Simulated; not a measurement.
## Fe_Al (−1) in a 80-atom cell of Al2O3 (R-3c)

Wanted: the geometry of Fe_Al at charge −1 in Al2O3 (R-3c), and the states that it brings. We take a cell of 80 host atoms with 1 Al taken out and 1 Fe put in.

Calculated with an electronic-structure code; plane-wave PAW DFT, PBEsol; relaxation and single points of a defect supercell at fixed charge in a uniform background.

### Step 1. Set-up

The cell holds 80 atoms: 31 Al, 1 Fe and 48 O. Its edges and angles: a = 10.278 Å, b = 10.278 Å, c = 10.278 Å, α = 55.3°, β = 55.3°, γ = 55.3°. It derives from Al2O3 (space group R-3c). Nearest the centre at fractional (0.426, 0.426, 0.426): Fe2 at 0.00 Å, O49 at 1.86 Å, O20 at 1.86 Å, O26 at 1.86 Å, O47 at 1.97 Å, O25 at 1.97 Å, O18 at 1.97 Å, Al1 at 2.66 Å. The cell carries charge −1.

Known beforehand: the electronic dielectric constant, (3.29, 3.29, 3.26), and the static one, (9.66, 9.66, 11.75), from a response run on this crystal (DFPT, PBEsol) at that run's own cell.

The cell's shortest repeat is 9.5 Å.

Spin is on, and the cell's moment is fixed at 4 μB.

### Step 2. Relaxation, PBEsol

Each atom starts 0.05 Å or so off its site in a random direction: a symmetric start keeps its symmetry, and would miss off-centre moves and Jahn–Teller distortions. Forces are taken at one point at (¼, ¼, ¼). The cell holds 1 electron more than the neutral one, with a uniform background that keeps it neutral on the whole. The moment is locked at 4 μB to get this spin state; other moments, where tried, are runs of their own.

Input file qm1_M4.relax/input.yaml:

```yaml
crystal:
  lattice:
    - [4.77330533, 2.75586912, 8.67524507]
    - [-4.77330533, 2.75586912, 8.67524507]
    - [0.0, -5.51173823, 8.67524507]
  atoms:
    - { symbol: Al, position: [0.3239766, 0.3239766, 0.3239766] }
    - { symbol: Fe, position: [0.4260234, 0.4260234, 0.4260234], spin: 4.0 }
    - { symbol: Al, position: [0.0739766, 0.0739766, 0.0739766] }
    - { symbol: Al, position: [0.1760234, 0.1760234, 0.1760234] }
    - { symbol: O, position: [0.22208415, 0.02791585, 0.375] }
    - { symbol: O, position: [0.47208415, 0.125, 0.27791585] }
    - { symbol: O, position: [0.02791585, 0.375, 0.22208415] }
    - { symbol: O, position: [0.375, 0.22208415, 0.02791585] }
    - { symbol: O, position: [0.125, 0.27791585, 0.47208415] }
    - { symbol: O, position: [0.27791585, 0.47208415, 0.125] }
    - { symbol: Al, position: [0.3239766, 0.3239766, 0.8239766] }
    - { symbol: Al, position: [0.4260234, 0.4260234, 0.9260234] }
    - { symbol: Al, position: [0.0739766, 0.0739766, 0.5739766] }
    - { symbol: Al, position: [0.1760234, 0.1760234, 0.6760234] }
    - { symbol: O, position: [0.22208415, 0.02791585, 0.875] }
    - { symbol: O, position: [0.47208415, 0.125, 0.77791585] }
    - { symbol: O, position: [0.02791585, 0.375, 0.72208415] }
    - { symbol: O, position: [0.375, 0.22208415, 0.52791585] }
    - { symbol: O, position: [0.125, 0.27791585, 0.97208415] }
    - { symbol: O, position: [0.27791585, 0.47208415, 0.625] }
    - { symbol: Al, position: [0.3239766, 0.8239766, 0.3239766] }
    - { symbol: Al, position: [0.4260234, 0.9260234, 0.4260234] }
    - { symbol: Al, position: [0.0739766, 0.5739766, 0.0739766] }
    - { symbol: Al, position: [0.1760234, 0.6760234, 0.1760234] }
    - { symbol: O, position: [0.22208415, 0.52791585, 0.375] }
    - { symbol: O, position: [0.47208415, 0.625, 0.27791585] }
    - { symbol: O, position: [0.02791585, 0.875, 0.22208415] }
    - { symbol: O, position: [0.375, 0.72208415, 0.02791585] }
    - { symbol: O, position: [0.125, 0.77791585, 0.47208415] }
    - { symbol: O, position: [0.27791585, 0.97208415, 0.125] }
    - { symbol: Al, position: [0.3239766, 0.8239766, 0.8239766] }
    - { symbol: Al, position: [0.4260234, 0.9260234, 0.9260234] }
    - { symbol: Al, position: [0.0739766, 0.5739766, 0.5739766] }
    - { symbol: Al, position: [0.1760234, 0.6760234, 0.6760234] }
    - { symbol: O, position: [0.22208415, 0.52791585, 0.875] }
    - { symbol: O, position: [0.47208415, 0.625, 0.77791585] }
    - { symbol: O, position: [0.02791585, 0.875, 0.72208415] }
    - { symbol: O, position: [0.375, 0.72208415, 0.52791585] }
    - { symbol: O, position: [0.125, 0.77791585, 0.97208415] }
    - { symbol: O, position: [0.27791585, 0.97208415, 0.625] }
    - { symbol: Al, position: [0.8239766, 0.3239766, 0.3239766] }
    - { symbol: Al, position: [0.9260234, 0.4260234, 0.4260234] }
    - { symbol: Al, position: [0.5739766, 0.0739766, 0.0739766] }
    - { symbol: Al, position: [0.6760234, 0.1760234, 0.1760234] }
    - { symbol: O, position: [0.72208415, 0.02791585, 0.375] }
    - { symbol: O, position: [0.97208415, 0.125, 0.27791585] }
    - { symbol: O, position: [0.52791585, 0.375, 0.22208415] }
    - { symbol: O, position: [0.875, 0.22208415, 0.02791585] }
    - { symbol: O, position: [0.625, 0.27791585, 0.47208415] }
    - { symbol: O, position: [0.77791585, 0.47208415, 0.125] }
    - { symbol: Al, position: [0.8239766, 0.3239766, 0.8239766] }
    - { symbol: Al, position: [0.9260234, 0.4260234, 0.9260234] }
    - { symbol: Al, position: [0.5739766, 0.0739766, 0.5739766] }
    - { symbol: Al, position: [0.6760234, 0.1760234, 0.6760234] }
    - { symbol: O, position: [0.72208415, 0.02791585, 0.875] }
    - { symbol: O, position: [0.97208415, 0.125, 0.77791585] }
    - { symbol: O, position: [0.52791585, 0.375, 0.72208415] }
    - { symbol: O, position: [0.875, 0.22208415, 0.52791585] }
    - { symbol: O, position: [0.625, 0.27791585, 0.97208415] }
    - { symbol: O, position: [0.77791585, 0.47208415, 0.625] }
    - { symbol: Al, position: [0.8239766, 0.8239766, 0.3239766] }
    - { symbol: Al, position: [0.9260234, 0.9260234, 0.4260234] }
    - { symbol: Al, position: [0.5739766, 0.5739766, 0.0739766] }
    - { symbol: Al, position: [0.6760234, 0.6760234, 0.1760234] }
    - { symbol: O, position: [0.72208415, 0.52791585, 0.375] }
    - { symbol: O, position: [0.97208415, 0.625, 0.27791585] }
    - { symbol: O, position: [0.52791585, 0.875, 0.22208415] }
    - { symbol: O, position: [0.875, 0.72208415, 0.02791585] }
    - { symbol: O, position: [0.625, 0.77791585, 0.47208415] }
    - { symbol: O, position: [0.77791585, 0.97208415, 0.125] }
    - { symbol: Al, position: [0.8239766, 0.8239766, 0.8239766] }
    - { symbol: Al, position: [0.9260234, 0.9260234, 0.9260234] }
    - { symbol: Al, position: [0.5739766, 0.5739766, 0.5739766] }
    - { symbol: Al, position: [0.6760234, 0.6760234, 0.6760234] }
    - { symbol: O, position: [0.72208415, 0.52791585, 0.875] }
    - { symbol: O, position: [0.97208415, 0.625, 0.77791585] }
    - { symbol: O, position: [0.52791585, 0.875, 0.72208415] }
    - { symbol: O, position: [0.875, 0.72208415, 0.52791585] }
    - { symbol: O, position: [0.625, 0.77791585, 0.97208415] }
    - { symbol: O, position: [0.77791585, 0.97208415, 0.625] }
  host:
    repeats: [2, 2, 2]
    atoms:
      - { symbol: Al, position: [0.6479532, 0.6479532, 0.6479532] }
      - { symbol: Al, position: [0.8520468, 0.8520468, 0.8520468] }
      # ... 8 more atoms of the perfect host
total_charge: -1
basis:
  ecutwfc: 420
  xc_grid: 2
hamiltonian:
  xc: pbesol
  pseudopotentials: { kind: paw, paw: { folder: soft_1 }, xc_functional: pbe }
kpoints:
  mp_grid: { grid: [1, 1, 1], shift: [0.25, 0.25, 0.25] }
magnetization:
  spin_polarized: true
  initial_magnetization: 4
  spin_locking: { lock_magnetization: hard }
scf:
  occupations: { method: fixed }
  max_iter: 80
output:
  forces: true
  charged_corrections:
    epsilon: [3.29, 3.29, 3.26]
    static_epsilon: [9.66, 9.66, 11.75]
    defect_position: [0.426023, 0.426023, 0.426023]
relax:
  f_tol: 0.02
  max_steps: 80
  random_displacement: { amplitude: 0.05, seed: 7247 }
checkpoint:
  write: "../qm1_M4.relax.run"
  compress: false
  write_wavefunctions: true
  write_every: 100000
```

On the command line:

```sh
> dft run input.yaml --threads 4 --pin off --max-ram 15073MiB --backend cpu --events-out ev --progress --plain --runs-dir out
```

Numbers of over 12 decimals in the logs are rounded to 6 here.

Output:

```text
[... repeated set-up lines and file paths are left out, and long positions are rounded to six places ...]
Engine: dft, aarch64-unknown-linux-gnu
Pseudopotentials: kind: paw
Pseudopotential: Al, paw, valence charge 3, recommended cutoff 420 eV (normal), soft_1/Al.paw
Pseudopotential: Fe, paw, valence charge 16, recommended cutoff 420 eV (normal), soft_1/Fe.paw
Pseudopotential: O, paw, valence charge 6, recommended cutoff 420 eV (normal), soft_1/O.paw
Functional definition: PBEsol
  exchange = pbesol_x
  correlation = pbesol_c
Crystal: 80 atoms, lattice volume = 684.717 Å³
Basis set: ecut = 420 eV, 13355 PW (Γ), exchange–correlation on 144×144×144 points (8 copies of the dense FFT grid, shifted against one another)
Bands: 281, of which v1, the nominal top of the filled ones, is band 199 counted from 1 (198 counted from 0)
Symmetry: 1 space group operations
k-points: 1
Non-local potential: Al, projectors of the file, l = 0: 2, l = 1: 2, l = 2: 1
Non-local potential: Fe, projectors of the file, l = 0: 3, l = 1: 2, l = 2: 3, l = 3: 1
Non-local potential: O, projectors of the file, l = 0: 2, l = 1: 2, l = 2: 1
PAW form: soft (Blöchl's): semilocal exchange-correlation on the pseudo side does not see the compensation charge
PAW frozen core: Al, regenerated for the run's functional, and the local potential with it (the file was generated under x = pbe(κ = 0.804, μ = 0.219515), c = pbe(β = 0.066725))
PAW frozen core: Fe, regenerated for the run's functional, and the local potential with it (the file was generated under x = pbe(κ = 0.804, μ = 0.219515), c = pbe(β = 0.066725))
PAW frozen core: O, regenerated for the run's functional, and the local potential with it (the file was generated under x = pbe(κ = 0.804, μ = 0.219515), c = pbe(β = 0.066725))
PAW one-centre angular grid: Al, 110 points (default); XC on 64 Gauss nodes
PAW one-centre angular grid: Fe, 590 points (default); XC on 64 Gauss nodes
PAW one-centre angular grid: O, 110 points (default); XC on 64 Gauss nodes
Initial density: superposition of atomic densities (chi_scale 0.1, normalization cell, long waves kept (reshape's long-wave potential 0.48 eV rms))
Starting moments: Σ|m| = 4 μB on 1 of 80 sites
Initial wavefunctions: pseudopotential atomic-orbital guess
Functional: x = pbesol(κ = 0.804, μ = 0.123457), c = pbesol(β = 0.046)
SCF iter   1: F=—  HF=-47780.321130 eV  |F-HF|=—  |Δ(HF+E_count)|=         —  Δρ=1.35e-1 (↑6.02e-2 ↓1.35e-1)  dr2=3.02e2  dr2_m=1.72e1  M=4.000 μB ∫|m|=4.056 μB  β_m=0.30  ethr=3.10e-3  ⟨swp⟩=5.5  Hψ=1690  notcnv=0  defer=156
preconditioner: auto → Resta (q_TF=auto, 2.492 Å⁻¹)  ε∞=3.5  [insulator: Δε(μ)=0.056 eV  Ē_g=17.841 eV  n_scr=174 (ndim 8)  ℏωp=28.0 eV  f_vac=0.000  ε∞_Penn≈3.5]
spin=Collinear: Resta preconditioning applied to the charge; magnetization (m = ρ↑ − ρ↓) channel mixes plain (no charge-response kernel on spin).
SCF iter   2: F=—  HF=-47750.221797 eV  |F-HF|=—  |Δ(HF+E_count)|=    3.01e1  Δρ=7.40e-2 (↑7.40e-2 ↓6.03e-2)  dr2=1.26e2  dr2_m=8.45e-1  M=4.000 μB ∫|m|=4.046 μB  β_m=0.26  ethr=3.10e-3  ⟨swp⟩=5.5  Hψ=1511  notcnv=0  defer=157
SCF iter   3: F=—  HF=-47740.993318 eV  |F-HF|=—  |Δ(HF+E_count)|=    9.23e0  Δρ=2.83e-2 (↑2.83e-2 ↓2.72e-2)  dr2=2.08e1  dr2_m=7.38e-1  M=4.000 μB ∫|m|=4.102 μB  β_m=0.31  ethr=3.10e-3  ⟨swp⟩=3.5  Hψ=997  notcnv=0  defer=156
SCF iter   4: F=—  HF=-47737.126230 eV  |F-HF|=—  |Δ(HF+E_count)|=    3.87e0  Δρ=1.72e-2 (↑1.72e-2 ↓1.58e-2)  dr2=5.74e0  dr2_m=3.05e-1  M=4.000 μB ∫|m|=4.066 μB  β_m=0.43  ethr=3.10e-3  ⟨swp⟩=3.0  Hψ=897  notcnv=0  defer=156
SCF iter   5: F=—  HF=-47736.108605 eV  |F-HF|=—  |Δ(HF+E_count)|=    1.02e0  Δρ=7.07e-3 (↑7.07e-3 ↓6.80e-3)  dr2=7.68e-1  dr2_m=6.94e-2  M=4.000 μB ∫|m|=4.053 μB  β_m=0.52  ethr=1.44e-3  ⟨swp⟩=2.5  Hψ=597  notcnv=0  defer=157
SCF iter   6: F=—  HF=-47736.041380 eV  |F-HF|=—  |Δ(HF+E_count)|=   6.72e-2  Δρ=2.48e-3 (↑1.22e-3 ↓2.48e-3)  dr2=5.80e-2  dr2_m=6.74e-3  M=4.000 μB ∫|m|=4.053 μB  β_m=0.62  ethr=1.93e-4  ⟨swp⟩=4.0  Hψ=994  notcnv=0  defer=160
SCF iter   7: F=—  HF=-47736.043950 eV  |F-HF|=—  |Δ(HF+E_count)|=   2.57e-3  Δρ=1.10e-3 (↑7.21e-4 ↓1.10e-3)  dr2=2.13e-2  dr2_m=9.13e-4  M=4.000 μB ∫|m|=4.052 μB  β_m=0.70  ethr=1.46e-5  ⟨swp⟩=2.5  Hψ=978  notcnv=0  defer=160
SCF iter   8: F=—  HF=-47736.040959 eV  |F-HF|=—  |Δ(HF+E_count)|=   2.99e-3  Δρ=5.22e-4 (↑2.17e-4 ↓5.22e-4)  dr2=2.72e-3  dr2_m=3.60e-4  M=4.000 μB ∫|m|=4.049 μB  β_m=0.85  ethr=5.35e-6  ⟨swp⟩=2.5  Hψ=963  notcnv=0  defer=160
SCF iter   9: F=—  HF=-47736.041327 eV  |F-HF|=—  |Δ(HF+E_count)|=   3.69e-4  Δρ=3.33e-4 (↑1.70e-4 ↓3.33e-4)  dr2=8.34e-4  dr2_m=1.41e-4  M=4.000 μB ∫|m|=4.048 μB  β_m=0.92  ethr=6.82e-7  ⟨swp⟩=2.5  Hψ=890  notcnv=0  defer=160
SCF iter  10: F=—  HF=-47736.041322 eV  |F-HF|=—  |Δ(HF+E_count)|=   4.76e-6  Δρ=1.90e-4 (↑1.08e-4 ↓1.90e-4)  dr2=2.74e-4  dr2_m=4.10e-5  M=4.000 μB ∫|m|=4.047 μB  β_m=0.96  ethr=2.10e-7  ⟨swp⟩=3.0  Hψ=901  notcnv=0  defer=160
SCF iter  11: F=—  HF=-47736.041318 eV  |F-HF|=—  |Δ(HF+E_count)|=   4.52e-6  Δρ=1.84e-4 (↑6.15e-5 ↓1.84e-4)  dr2=1.34e-4  dr2_m=4.78e-5  M=4.000 μB ∫|m|=4.048 μB  β_m=0.96  ethr=6.89e-8  ⟨swp⟩=2.5  Hψ=896  notcnv=0  defer=160
SCF iter  12: F=—  HF=-47736.041359 eV  |F-HF|=—  |Δ(HF+E_count)|=   4.15e-5  Δρ=1.27e-4 (↑7.57e-5 ↓1.27e-4)  dr2=1.44e-4  dr2_m=1.51e-5  M=4.000 μB ∫|m|=4.047 μB  β_m=0.79  ethr=3.38e-8  ⟨swp⟩=3.0  Hψ=1015  notcnv=0  defer=160
SCF iter  13: F=—  HF=-47736.041325 eV  |F-HF|=—  |Δ(HF+E_count)|=   3.39e-5  Δρ=6.57e-5 (↑1.78e-5 ↓6.57e-5)  dr2=1.09e-5  dr2_m=7.00e-6  M=4.000 μB ∫|m|=4.047 μB  β_m=0.90  ethr=3.38e-8  ⟨swp⟩=3.0  Hψ=813  notcnv=0  defer=160
SCF iter  14: F=-47736.041325 eV  HF=-47736.041329 eV  |F-HF|=3.99e-6  |Δ(HF+E_count)|=   3.35e-6  Δρ=2.53e-5 (↑1.77e-5 ↓2.53e-5)  dr2=5.77e-6  dr2_m=6.00e-7  M=4.000 μB ∫|m|=4.047 μB  ethr=2.51e-9  ⟨swp⟩=4.0  Hψ=1372  notcnv=0
SCF 1 converged in 14 iterations: F = -47736.041325 eV  dr2 = 5.77e-6
  greatest PAW one-centre occupation: 1.004 electrons in one spin orbital (limit 2), on the Fe atom at site 1 (counted from 0), in its partial waves of l = 1
relax step   1: F+E_penalty+E_count = -47736.04132474 eV  Δ(F+E_penalty+E_count) = +0.000e0 eV  max|allowed force component| = 3.831e0 eV/Å  Δτ_max = 0.0000 Å  (14 SCF iters, dr2 threshold 1.00e-5 eV, accepted)
[... the SCF cycles and remarks between the steps are left out from here to the last step ...]
relax step   2: F+E_penalty+E_count = -47738.02241345 eV  Δ(F+E_penalty+E_count) = -1.981e0 eV  max|allowed force component| = 1.891e0 eV/Å  Δτ_max = 0.1026 Å  (6 SCF iters, dr2 threshold 1.00e-4 eV, accepted)
relax step   3: F+E_penalty+E_count = -47739.05787759 eV  Δ(F+E_penalty+E_count) = -1.035e0 eV  max|allowed force component| = 2.864e-1 eV/Å  Δτ_max = 0.1261 Å  (6 SCF iters, dr2 threshold 1.00e-4 eV, accepted)
relax step   4: F+E_penalty+E_count = -47739.07266337 eV  Δ(F+E_penalty+E_count) = -1.479e-2 eV  max|allowed force component| = 6.286e-2 eV/Å  Δτ_max = 0.0138 Å  (6 SCF iters, dr2 threshold 5.13e-6 eV, accepted)
relax step   5: F+E_penalty+E_count = -47739.07436601 eV  Δ(F+E_penalty+E_count) = -1.703e-3 eV  max|allowed force component| = 1.880e-2 eV/Å  Δτ_max = 0.0037 Å  (9 SCF iters, accepted)
SCF iter   1: F=—  HF=-47739.074183 eV  |F-HF|=—  |Δ(HF+E_count)|=         —  Δρ=1.21e-4 (↑6.48e-5 ↓1.21e-4)  dr2=1.22e-4  dr2_m=1.68e-5  M=4.000 μB ∫|m|=4.045 μB  β_m=0.30  ethr=3.72e-7  ⟨swp⟩=4.0  Hψ=1094  notcnv=0  defer=160
SCF iter   2: F=—  HF=-47739.074197 eV  |F-HF|=—  |Δ(HF+E_count)|=   1.38e-5  Δρ=8.23e-5 (↑4.50e-5 ↓8.23e-5)  dr2=5.80e-5  dr2_m=7.76e-6  M=4.000 μB ∫|m|=4.045 μB  β_m=0.61  ethr=3.08e-8  ⟨swp⟩=2.0  Hψ=582  notcnv=0  defer=152
SCF iter   3: F=—  HF=-47739.074673 eV  |F-HF|=—  |Δ(HF+E_count)|=   4.77e-4  Δρ=1.96e-5 (↑9.56e-6 ↓1.96e-5)  dr2=2.23e-6  dr2_m=4.62e-7  M=4.000 μB ∫|m|=4.045 μB  β_m=0.61  ethr=1.46e-8  ⟨swp⟩=2.0  Hψ=808  notcnv=0  defer=152
SCF iter   4: F=—  HF=-47739.074673 eV  |F-HF|=—  |Δ(HF+E_count)|=   1.86e-9  Δρ=1.28e-5 (↑4.20e-6 ↓1.28e-5)  dr2=6.05e-7  dr2_m=2.30e-7  M=4.000 μB ∫|m|=4.045 μB  β_m=0.80  ethr=5.61e-10  ⟨swp⟩=3.0  Hψ=810  notcnv=0  defer=152
SCF iter   5: F=—  HF=-47739.074673 eV  |F-HF|=—  |Δ(HF+E_count)|=   2.64e-7  Δρ=1.06e-5 (↑5.41e-6 ↓1.06e-5)  dr2=7.12e-7  dr2_m=1.43e-7  M=4.000 μB ∫|m|=4.045 μB  β_m=0.83  ethr=1.52e-10  ⟨swp⟩=3.0  Hψ=814  notcnv=0  defer=152
SCF iter   6: F=—  HF=-47739.074673 eV  |F-HF|=—  |Δ(HF+E_count)|=   4.13e-8  Δρ=6.50e-6 (↑1.94e-6 ↓6.50e-6)  dr2=1.45e-7  dr2_m=6.24e-8  M=4.000 μB ∫|m|=4.045 μB  β_m=0.92  ethr=1.52e-10  ⟨swp⟩=3.0  Hψ=812  notcnv=0  defer=152
SCF iter   7: F=-47739.074673 eV  HF=-47739.074673 eV  |F-HF|=4.26e-8  |Δ(HF+E_count)|=   7.11e-8  Δρ=3.84e-6 (↑1.57e-6 ↓3.84e-6)  dr2=6.88e-8  dr2_m=1.91e-8  M=4.000 μB ∫|m|=4.045 μB  ethr=2.51e-11  ⟨swp⟩=4.5  Hψ=1569  notcnv=0
SCF 6 converged in 7 iterations: F = -47739.074673 eV  dr2 = 6.88e-8
relax step   6: F+E_penalty+E_count = -47739.07467344 eV  Δ(F+E_penalty+E_count) = -3.074e-4 eV  max|allowed force component| = 7.112e-3 eV/Å  Δτ_max = 0.0018 Å  (7 SCF iters, accepted)
NSCF: frozen V_eff on 1 k-points
the band table was solved once a step of the walk had ended and its energy, with any forces and stress, was formed, with the checks that follow a solve (2866 applications of the Hamiltonian). They found nothing against the state; [...]
SCF converged after 7 iterations
Stability checked in part: among states of this total moment the steps that led to this state did not find it unstable. No probe was made; neither looks for a lower state of another moment (fixed_total_moment; see scf.lower_state_search)
Magnetization: 4.0000 μB (201.0000 up, 197.0000 down)
Absolute magnetization: 4.0456 μB (∫|ρ↑−ρ↓|, with the PAW one-centre terms)
Spin contamination: 0.0069 ħ² per cell (⟨S²⟩ above its minimum at these occupations)
Per-site moments (μB) at R_I (Å): [(-0.000212103, 0.779230), (3.178985, 0.808345), (4.564513066537822e-5, 0.766913), [... 77 left out ...]
Free energy (F): -47739.074673 eV
Harris-Foulkes:  -47739.074673 eV  (|F-HF|=4.26e-8)
Internal energy: -47739.074673 eV  (E = F + TS)
E sigma→0 (E₀):  -47739.074673 eV
Fermi energy:    11.833475 (↑ 10.663988, ↓ 11.833475) eV
--- Per-component energies (eV) ---
  E_band       = 161.066039
  E_kinetic    = 9411.828066
  E_local      = -19352.048987  (includes V_loc(G=0)·N_el)
  E_nonlocal   = 3126.195187
  E_hartree    = 7533.180876
  E_xc         = -4759.070365
  E_vxc        = -5535.145757  (∫ρ·V_xc dr)
  E_paw        = -23081.020084  (= ΣΔE_a)
  E_vpaw       = -2556.161707  (= ΣTr[D̂ρ^β])
  E_aug_tail   = 0.037118  (compensation charges beyond the density's cutoff)
  E_ewald      = -20620.642818
  E_core_change = 2.466333  (= ΣΔE_core)
  E_smearing   = -0.000000  (= −TS)
  E_closure    = 0.000000  (closes the sum)
  E_deformation_potential = -18.667959  (in the stress; not in F)
  Σ components = -47739.074673   (vs F -47739.074673, Δ=0.00e0)
--- Forces (eV/Å), atoms counted from 1 ---
  atom   1  Al     0.00239020    -0.00262303     0.00037186
  atom   2  Fe     0.00146645     0.00138510    -0.00226538
  [... 15 atoms left out ...]
  atom  18  O      0.00180210    -0.00188457    -0.00377509
  [... 1 atom left out ...]
  atom  20  O     -0.00160531    -0.00200387     0.00028391
  [... 4 atoms left out ...]
  atom  25  O     -0.00040765    -0.00091483     0.00058093
  atom  26  O     -0.00436584     0.00711257     0.00222102
  [... 20 atoms left out ...]
  atom  47  O     -0.00017527     0.00158290    -0.00167799
  [... 1 atom left out ...]
  atom  49  O      0.00233626    -0.00213603     0.00243324
  [... 3 atoms left out ...]
  atom  53  Al     0.00382545     0.00170398     0.00064277
  [... 9 atoms left out ...]
  atom  63  Al    -0.00044668     0.00221184     0.00466336
  [... 17 atoms left out ...]
  max |Σ_I F_I| component: 1.01e-4 eV/Å
--- Charged-cell corrections in eV (Makov–Payne, q = -1.000 e, ε = [9.660, 9.660, 11.750]) ---
  F (periodic)     = -47739.074673  (uncorrected; the corrections below are reported, never added to it)
  E_corr1          = +0.228800  (monopole, q²α_M/2ε̄L, of the cell on which ε is isotropic)
  F Makov-Payne    = -47738.845874  (F + E_corr1; no measured alignment; for a localised charge, not one spread in a band: unchecked)
  no potential alignment in this run, which stands beside a crystal: run the host's input off dft write-host-input, and read the two finished runs by dft place-levels (neither reads a slab, a wire or a sheet, whose cell leaves a vacuum)
--- Band table (eV) ---
  k-point 0 ↑: bands = ["-77.5171", "-44.7716", "-43.2283", "-43.2040", [... 273 left out ...] "20.7702", "20.7804", "20.8168", "20.8567"]
  k-point 0 ↓: bands = ["-73.5132", "-40.2379", "-39.6329", "-39.6202", [... 273 left out ...] "20.7813", "20.8084", "20.8389", "20.8746"]
--- Relaxed structure (6 steps of the walk, 6 accepted, 0 SCFs on fresh bases) ---
  F+E_penalty+E_count = -47739.07467344 eV   max|allowed force component| = 7.112e-3 eV/Å
  atoms:
    - { symbol: Al, position: [0.327003, 0.326128, 0.325834] }
    - { symbol: Fe, position: [0.431653, 0.431281, 0.428561] }
    [... 15 atoms left out ...]
    - { symbol: O, position: [0.374116, 0.211877, 0.530085] }
    [... 1 atom left out ...]
    - { symbol: O, position: [0.261554, 0.475051, 0.641987] }
    [... 4 atoms left out ...]
    - { symbol: O, position: [0.211905, 0.529667, 0.374875] }
    - { symbol: O, position: [0.476353, 0.641661, 0.262003] }
    [... 20 atoms left out ...]
    - { symbol: O, position: [0.530519, 0.374574, 0.209720] }
    [... 1 atom left out ...]
    - { symbol: O, position: [0.641393, 0.264393, 0.474271] }
    [... 3 atoms left out ...]
    - { symbol: Al, position: [0.572562, 0.077714, 0.571554] }
    [... 9 atoms left out ...]
    - { symbol: Al, position: [0.571994, 0.572789, 0.076725] }
    [... 17 atoms left out ...]
```

Wall time 2.1 min (4 threads of Arm Neoverse V1, shared host); peak memory 2.4 GiB; 8 min of CPU time.

[end of part 1 of 2]

[Logs are printed without paths, hosts, clocks, repeated set-up lines and the standing remarks that a program may print on its own settings, such as how far it seeks lower states.]

[Hosts, paths, dates, database ids (printed as entryN), source tags and the programs' standing remarks are cut or masked in the printed files.]

[A defect's name tells the site on which it was built; relaxed atoms can leave that site.]

[For some hosts the program warned that the k-mesh of the response run may be too coarse for force constants and the static dielectric constant; such warnings are not shown here.]
